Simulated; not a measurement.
# Zr3Cd2 (Pmmm): the Drude term of Re ε in the infrared

Re ε of Zr3Cd2 (Pmmm) along x at low photon energies is read from one computed spectrum; the carriers' damping was typed as γ = 0.03 eV. x, y and z are the Cartesian axes of the input cell.

Cell: a, b, c = 5.300, 6.520, 7.860 Å (primitive vectors), 5 atoms.

Method: PBE, independent particles, k-mesh 4×4×4 with interpolation inside its cells, Gaussian parameter 0.1 eV.

Launch of the response step: `dft run input.yaml --threads 4 --pin off --max-ram 8192MiB --backend cpu --events-out ev --progress --plain --runs-dir out`. The run took 4.3 min, on 4 threads of Arm Neoverse V2, on a shared host.

| photon energy E (eV) | wavelength (µm) | Re ε |
| --- | --- | --- |
| 0.25 | 4.96 | -364.0 |
| 0.30 | 4.13 | -266.4 |
| 0.35 | 3.54 | -197.8 |
| 0.40 | 3.10 | -152.5 |
| 0.50 | 2.48 | -104.6 |
| 0.60 | 2.07 | ? |
| 0.70 | 1.77 | -54.2 |

A Drude term over a constant background gives Re ε = ε_b − ωp²/(E² + γ²), linear in 1/(E² + γ²).

Working, on the rows shown:

| x = 1/(E² + γ²) (eV⁻²) | y = Re ε |
| --- | --- |
| 15.7729 | -364 |
| 11.0011 | -266.4 |
| 8.10373 | -197.8 |
| 6.21504 | -152.5 |
| 3.98565 | -104.6 |
| 2.03707 | -54.2 |

Means: x̄ = 7.8526, ȳ = -189.92. Σ(x − x̄)(y − ȳ) = -2802, Σ(x − x̄)² = 124.2. Slope = -2802 / 124.2 = -22.57; intercept = ȳ − slope · x̄ = -12.704. The line misses the rows shown by at most 5.4.

Question: Predict the last column of the withheld row from the fit.

Answer: At x = 2.7709 the line gives y = -75.235. The run gave -74.7, so the interpolation is off by 0.53, 0.2 % of the range in the table.

Refitted with all rows, the slope is -22.58 and the intercept -12.514. These give ωp = √(−slope) = 4.75 eV, against 4.23 eV from the program's Fermi-surface sum, and an intercept of -12.5. Taking the program's Drude term off the rows leaves -82 at the lowest energy and -18 at the highest, so the background isn't constant: interband transitions lie in or near the window, and neither fitted number can be trusted. The values come from a sum over the points of one k-mesh and carry its error, which is largest for Fermi-surface quantities. Spin-orbit coupling is left out.
